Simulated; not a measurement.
**MgSc2S4 (Fd-3m): S_i (4-fold void), q = −2**

One charge state (−2) of a self-interstitial in MgSc2S4 (Fd-3m), run in a cell of 56 host atoms with 1 S put in.

Main program and level: unnamed code; plane-wave PAW DFT, PBEsol; relaxation and single points of a defect supercell at fixed charge in a uniform background.

### 1. The starting structure

The cell holds 57 atoms: 8 Mg, 16 Sc and 33 S. Its edges and angles: a = 10.581 Å, b = 10.581 Å, c = 10.581 Å, α = 90.0°, β = 90.0°, γ = 90.0°. It derives from MgSc2S4 (space group Fd-3m). Nearest the centre at fractional (0.162, 0.125, 0.088): S57 at 0.00 Å, Mg1 at 2.36 Å, Mg5 at 2.36 Å, S25 at 2.36 Å, S49 at 2.36 Å, S53 at 2.79 Å, S46 at 2.79 Å, S37 at 3.16 Å. The cell carries charge −2.

Screening for the image-charge correction: ε∞ = 6.61, ε0 = 15.67, from a response run on this crystal (DFPT, PBEsol) at that run's own cell.

The cell's shortest repeat is 10.6 Å.

### 2. Relaxing the atoms, PBEsol

Each atom starts 0.05 Å or so off its site in a random direction: a symmetric start keeps its symmetry, and would miss off-centre moves and Jahn–Teller distortions. Forces are taken at one point at (¼, ¼, ¼). The cell holds 2 electrons more than the neutral one, with a uniform background that keeps it neutral on the whole.

Input file qm2.relax/input.yaml:

```yaml
crystal:
  lattice:
    - [10.58071308, 0.0, 0.0]
    - [0.0, 10.58071308, 0.0]
    - [0.0, 0.0, 10.58071308]
  atoms:
    - { symbol: Mg, position: [0.0, 0.0, 0.0] }
    - { symbol: Mg, position: [0.0, 0.5, 0.5] }
    - { symbol: Mg, position: [0.5, 0.0, 0.5] }
    - { symbol: Mg, position: [0.5, 0.5, 0.0] }
    - { symbol: Mg, position: [0.25, 0.25, 0.25] }
    - { symbol: Mg, position: [0.25, 0.75, 0.75] }
    - { symbol: Mg, position: [0.75, 0.25, 0.75] }
    - { symbol: Mg, position: [0.75, 0.75, 0.25] }
    - { symbol: Sc, position: [0.125, 0.125, 0.625] }
    - { symbol: Sc, position: [0.125, 0.625, 0.125] }
    - { symbol: Sc, position: [0.625, 0.125, 0.125] }
    - { symbol: Sc, position: [0.625, 0.625, 0.625] }
    - { symbol: Sc, position: [0.375, 0.375, 0.625] }
    - { symbol: Sc, position: [0.375, 0.875, 0.125] }
    - { symbol: Sc, position: [0.875, 0.375, 0.125] }
    - { symbol: Sc, position: [0.875, 0.875, 0.625] }
    - { symbol: Sc, position: [0.375, 0.125, 0.875] }
    - { symbol: Sc, position: [0.375, 0.625, 0.375] }
    - { symbol: Sc, position: [0.875, 0.125, 0.375] }
    - { symbol: Sc, position: [0.875, 0.625, 0.875] }
    - { symbol: Sc, position: [0.125, 0.375, 0.875] }
    - { symbol: Sc, position: [0.125, 0.875, 0.375] }
    - { symbol: Sc, position: [0.625, 0.375, 0.375] }
    - { symbol: Sc, position: [0.625, 0.875, 0.875] }
    - { symbol: S, position: [0.38308278, 0.11691722, 0.11691722] }
    - { symbol: S, position: [0.38308278, 0.61691722, 0.61691722] }
    - { symbol: S, position: [0.88308278, 0.11691722, 0.61691722] }
    - { symbol: S, position: [0.88308278, 0.61691722, 0.11691722] }
    - { symbol: S, position: [0.36691722, 0.36691722, 0.86691722] }
    - { symbol: S, position: [0.36691722, 0.86691722, 0.36691722] }
    - { symbol: S, position: [0.86691722, 0.36691722, 0.36691722] }
    - { symbol: S, position: [0.86691722, 0.86691722, 0.86691722] }
    - { symbol: S, position: [0.36691722, 0.13308278, 0.63308278] }
    - { symbol: S, position: [0.36691722, 0.63308278, 0.13308278] }
    - { symbol: S, position: [0.86691722, 0.13308278, 0.13308278] }
    - { symbol: S, position: [0.86691722, 0.63308278, 0.63308278] }
    - { symbol: S, position: [0.11691722, 0.11691722, 0.38308278] }
    - { symbol: S, position: [0.11691722, 0.61691722, 0.88308278] }
    - { symbol: S, position: [0.61691722, 0.11691722, 0.88308278] }
    - { symbol: S, position: [0.61691722, 0.61691722, 0.38308278] }
    - { symbol: S, position: [0.38308278, 0.38308278, 0.38308278] }
    - { symbol: S, position: [0.38308278, 0.88308278, 0.88308278] }
    - { symbol: S, position: [0.88308278, 0.38308278, 0.88308278] }
    - { symbol: S, position: [0.88308278, 0.88308278, 0.38308278] }
    - { symbol: S, position: [0.13308278, 0.36691722, 0.63308278] }
    - { symbol: S, position: [0.13308278, 0.86691722, 0.13308278] }
    - { symbol: S, position: [0.63308278, 0.36691722, 0.13308278] }
    - { symbol: S, position: [0.63308278, 0.86691722, 0.63308278] }
    - { symbol: S, position: [0.13308278, 0.13308278, 0.86691722] }
    - { symbol: S, position: [0.13308278, 0.63308278, 0.36691722] }
    - { symbol: S, position: [0.63308278, 0.13308278, 0.36691722] }
    - { symbol: S, position: [0.63308278, 0.63308278, 0.86691722] }
    - { symbol: S, position: [0.11691722, 0.38308278, 0.11691722] }
    - { symbol: S, position: [0.11691722, 0.88308278, 0.61691722] }
    - { symbol: S, position: [0.61691722, 0.38308278, 0.61691722] }
    - { symbol: S, position: [0.61691722, 0.88308278, 0.11691722] }
    - { symbol: S, position: [0.161988, 0.125, 0.088012] }
  host:
    repeats: [1, 1, 1]
    atoms:
      - { symbol: Mg, position: [0.0, 0.0, 0.0] }
      - { symbol: Mg, position: [0.0, 0.5, 0.5] }
      # ... 54 more atoms of the perfect host
total_charge: -2
basis:
  ecutwfc: 420
  xc_grid: 2
hamiltonian:
  xc: pbesol
kpoints:
  mp_grid: { grid: [1, 1, 1], shift: [0.25, 0.25, 0.25] }
scf:
  occupations: { method: fixed }
  max_iter: 60
output:
  forces: true
  charged_corrections:
    epsilon: 6.61
    static_epsilon: 15.67
    defect_position: [0.161988, 0.125, 0.088012]
relax:
  f_tol: 0.02
  max_steps: 80
  random_displacement: { amplitude: 0.05, seed: 8783 }
checkpoint:
  write: "../qm2.relax.run"
  compress: false
  write_wavefunctions: true
  write_every: 100000
```

Run with:

```
dft run input.yaml --threads 4 --pin off --max-ram 14131MiB --backend cpu --events-out ev --progress --plain --runs-dir out
```

Numbers of over 12 decimals in the logs are rounded to 6 here.

The program printed:

```text
[... repeated set-up lines and file paths are left out, and long positions are rounded to six places ...]
Engine: dft, aarch64-unknown-linux-gnu
Pseudopotentials: kind: paw
Pseudopotential: Mg, paw, valence charge 10, recommended cutoff 420 eV (normal), Mg.paw
Pseudopotential: Sc, paw, valence charge 11, recommended cutoff 420 eV (normal), Sc.paw
Pseudopotential: S, paw, valence charge 6, recommended cutoff 420 eV (normal), S.paw
Functional definition: PBEsol
  exchange = pbesol_x
  correlation = pbesol_c
Crystal: 57 atoms, lattice volume = 1184.527 Å³
Basis set: ecut = 420 eV, 23031 PW (Γ), exchange–correlation on 144×144×144 points (8 copies of the dense FFT grid, shifted against one another)
Bands: 285, of which v1, the nominal top of the filled ones, is band 228 counted from 1 (227 counted from 0)
Symmetry: 1 space group operations
k-points: 1
Non-local potential: Mg, projectors of the file, l = 0: 3, l = 1: 2, l = 2: 1
Non-local potential: Sc, projectors of the file, l = 0: 3, l = 1: 2, l = 2: 3, l = 3: 1
Non-local potential: S, projectors of the file, l = 0: 2, l = 1: 2, l = 2: 2
PAW form: soft (Blöchl's): semilocal exchange-correlation on the pseudo side does not see the compensation charge
PAW frozen core: Mg, regenerated for the run's functional, and the local potential with it (the file was generated under x = pbe(κ = 0.804, μ = 0.219515), c = pbe(β = 0.066725))
PAW frozen core: Sc, regenerated for the run's functional, and the local potential with it (the file was generated under x = pbe(κ = 0.804, μ = 0.219515), c = pbe(β = 0.066725))
PAW frozen core: S, regenerated for the run's functional, and the local potential with it (the file was generated under x = pbe(κ = 0.804, μ = 0.219515), c = pbe(β = 0.066725))
PAW one-centre angular grid: Mg, 110 points (default); XC on 64 Gauss nodes
PAW one-centre angular grid: Sc, 590 points (default); XC on 64 Gauss nodes
PAW one-centre angular grid: S, 110 points (default); XC on 64 Gauss nodes
Initial density: superposition of atomic densities (neutral atoms scaled as one to the charged cell's electrons: chi_scale 0, normalization atom), corrected by the library's trained network
Initial wavefunctions: pseudopotential atomic-orbital guess
Functional: x = pbesol(κ = 0.804, μ = 0.123457), c = pbesol(β = 0.046)
SCF iter   1: F=—  HF=-78362.765924 eV  |F-HF|=—  |Δ(HF+E_count)|=         —  Δρ=1.38e-2  dr2=6.90e0  ethr=1.77e-3  ⟨swp⟩=5.0  Hψ=779  notcnv=0  defer=53
preconditioner: auto → Resta (q_TF=auto, 2.327 Å⁻¹)  ε∞=6.1  [insulator: Δε(μ)=0.643 eV  Ē_g=7.772 eV  n_scr=250 (ndim 8)  ℏωp=17.5 eV  f_vac=0.022  ε∞_Penn≈6.1]
SCF iter   2: F=—  HF=-78362.206315 eV  |F-HF|=—  |Δ(HF+E_count)|=   5.60e-1  Δρ=1.54e-2  dr2=1.20e1  ethr=1.51e-3  ⟨swp⟩=3.0  Hψ=416  notcnv=0  defer=51
SCF iter   3: F=—  HF=-78361.857694 eV  |F-HF|=—  |Δ(HF+E_count)|=   3.49e-1  Δρ=7.43e-3  dr2=2.50e0  ethr=1.51e-3  ⟨swp⟩=2.0  Hψ=310  notcnv=0  defer=54
SCF iter   4: F=—  HF=-78361.574697 eV  |F-HF|=—  |Δ(HF+E_count)|=   2.83e-1  Δρ=3.13e-3  dr2=1.86e-1  ethr=5.48e-4  ⟨swp⟩=3.0  Hψ=242  notcnv=0  defer=55
SCF iter   5: F=—  HF=-78361.584324 eV  |F-HF|=—  |Δ(HF+E_count)|=   9.63e-3  Δρ=5.27e-3  dr2=8.78e-1  ethr=4.08e-5  ⟨swp⟩=2.0  Hψ=486  notcnv=0  defer=55
SCF iter   6: F=—  HF=-78361.557470 eV  |F-HF|=—  |Δ(HF+E_count)|=   2.69e-2  Δρ=2.04e-3  dr2=1.31e-1  ethr=4.08e-5  ⟨swp⟩=3.0  Hψ=241  notcnv=0  defer=55
SCF iter   7: F=—  HF=-78361.563738 eV  |F-HF|=—  |Δ(HF+E_count)|=   6.27e-3  Δρ=8.69e-3  dr2=3.11e0  ethr=2.87e-5  ⟨swp⟩=2.0  Hψ=238  notcnv=0  defer=55  recentre
SCF iter   8: F=—  HF=-78361.555902 eV  |F-HF|=—  |Δ(HF+E_count)|=   7.84e-3  Δρ=1.95e-3  dr2=1.47e-1  ethr=2.87e-5  ⟨swp⟩=2.0  Hψ=235  notcnv=0  defer=53
SCF iter   9: F=—  HF=-78361.553794 eV  |F-HF|=—  |Δ(HF+E_count)|=   2.11e-3  Δρ=1.59e-3  dr2=1.02e-1  ethr=2.87e-5  ⟨swp⟩=1.0  Hψ=234  notcnv=0  defer=51
SCF iter  10: F=—  HF=-78361.552181 eV  |F-HF|=—  |Δ(HF+E_count)|=   1.61e-3  Δρ=1.23e-3  dr2=6.04e-2  ethr=2.23e-5  ⟨swp⟩=1.0  Hψ=234  notcnv=0  defer=51
[...]
SCF iter  51: F=—  HF=-78361.551346 eV  |F-HF|=—  |Δ(HF+E_count)|=   4.64e-5  Δρ=9.59e-4  dr2=3.80e-2  ethr=4.44e-6  ⟨swp⟩=1.0  Hψ=234  notcnv=0  defer=51
SCF iter  52: F=—  HF=-78361.551323 eV  |F-HF|=—  |Δ(HF+E_count)|=   2.35e-5  Δρ=9.51e-4  dr2=3.74e-2  ethr=4.44e-6  ⟨swp⟩=1.0  Hψ=234  notcnv=0  defer=51
SCF iter  53: F=—  HF=-78361.551310 eV  |F-HF|=—  |Δ(HF+E_count)|=   1.26e-5  Δρ=9.31e-4  dr2=3.57e-2  ethr=4.44e-6  ⟨swp⟩=1.0  Hψ=234  notcnv=0  defer=51
SCF iter  54: F=—  HF=-78361.551261 eV  |F-HF|=—  |Δ(HF+E_count)|=   4.90e-5  Δρ=7.78e-4  dr2=2.44e-2  ethr=4.44e-6  ⟨swp⟩=1.0  Hψ=234  notcnv=0  defer=51
SCF iter  55: F=—  HF=-78361.551320 eV  |F-HF|=—  |Δ(HF+E_count)|=   5.84e-5  Δρ=9.25e-4  dr2=3.52e-2  ethr=4.44e-6  ⟨swp⟩=1.0  Hψ=234  notcnv=0  defer=51
SCF iter  56: F=—  HF=-78361.551305 eV  |F-HF|=—  |Δ(HF+E_count)|=   1.41e-5  Δρ=9.04e-4  dr2=3.35e-2  ethr=4.44e-6  ⟨swp⟩=1.0  Hψ=234  notcnv=0  defer=51
SCF iter  57: F=—  HF=-78361.555020 eV  |F-HF|=—  |Δ(HF+E_count)|=   3.71e-3  Δρ=8.78e-3  dr2=3.19e0  ethr=4.44e-6  ⟨swp⟩=1.0  Hψ=234  notcnv=0  defer=51  recentre
SCF iter  58: F=—  HF=-78361.552250 eV  |F-HF|=—  |Δ(HF+E_count)|=   2.77e-3  Δρ=7.29e-4  dr2=2.06e-2  ethr=4.44e-6  ⟨swp⟩=1.0  Hψ=523  notcnv=0
SCF iter  59: F=—  HF=-78361.552252 eV  |F-HF|=—  |Δ(HF+E_count)|=   2.17e-6  Δρ=7.46e-4  dr2=2.18e-2  ethr=4.44e-6  ⟨swp⟩=1.0  Hψ=523  notcnv=0
SCF iter  60: F=—  HF=-78361.551984 eV  |F-HF|=—  |Δ(HF+E_count)|=   2.67e-4  Δρ=7.15e-4  dr2=1.96e-2  ethr=4.44e-6  ⟨swp⟩=1.0  Hψ=523  notcnv=0
Error: did not converge after 60 iterations: dr2 = 1.96e-2 (threshold 1.00e-5), under the density mixer `msr1`, which `scf.mixing.algorithm: auto` chose by the deck's other keys (type `scf.mixing.algorithm: msr1` to keep it); [...]
```

Run time: 43 s. Hardware: 4 threads of Arm Neoverse V2, shared host; peak memory 1.8 GiB.

Reading the cycles: dr2 is the Hartree energy of the density residual (eV), the measure of convergence; HF is the Harris–Foulkes estimate of the energy, which meets the free energy F at convergence.

Residual by cycle:

cycle, log10 residual and a bar from the least value:
```
        1        0.8 ##############################
        6       -0.9 ##########
       12       -1.3 #####
       17       -1.6 #
       22       -1.7 
       28       -1.4 ####
       33        0.5 ##########################
       39       -1.3 ####
       44       -1.3 #####
       49        0.5 ##########################
       55       -1.5 ###
       60       -1.7
```

The run stopped without converging, so none of its numbers is a property of the system.

After 60 cycles the residual stands at 0.020, against 0.043 at cycle 31 and a least value of 0.020. The cap of 60 cycles in the input ended the loop.

The program's message: “Error: did not converge after 60 iterations: dr2 = 1.96e-2 (threshold 1.00e-5), under the density mixer `msr1`, which `scf.mixing.algorithm: auto` chose by the deck's other keys (type `scf.mixing.algo …”

(Part 1 of 3 ends here.)

[Logs are printed without paths, hosts, clocks, repeated set-up lines and the standing remarks that a program may print on its own settings, such as how far it seeks lower states.]

[Hosts, paths, dates, database ids (printed as entryN), source tags and the programs' standing remarks are cut or masked in the printed files.]

[A defect's name tells the site on which it was built; relaxed atoms can leave that site.]

[For some hosts the program warned that the k-mesh of the response run may be too coarse for force constants and the static dielectric constant; such warnings are not shown here.]
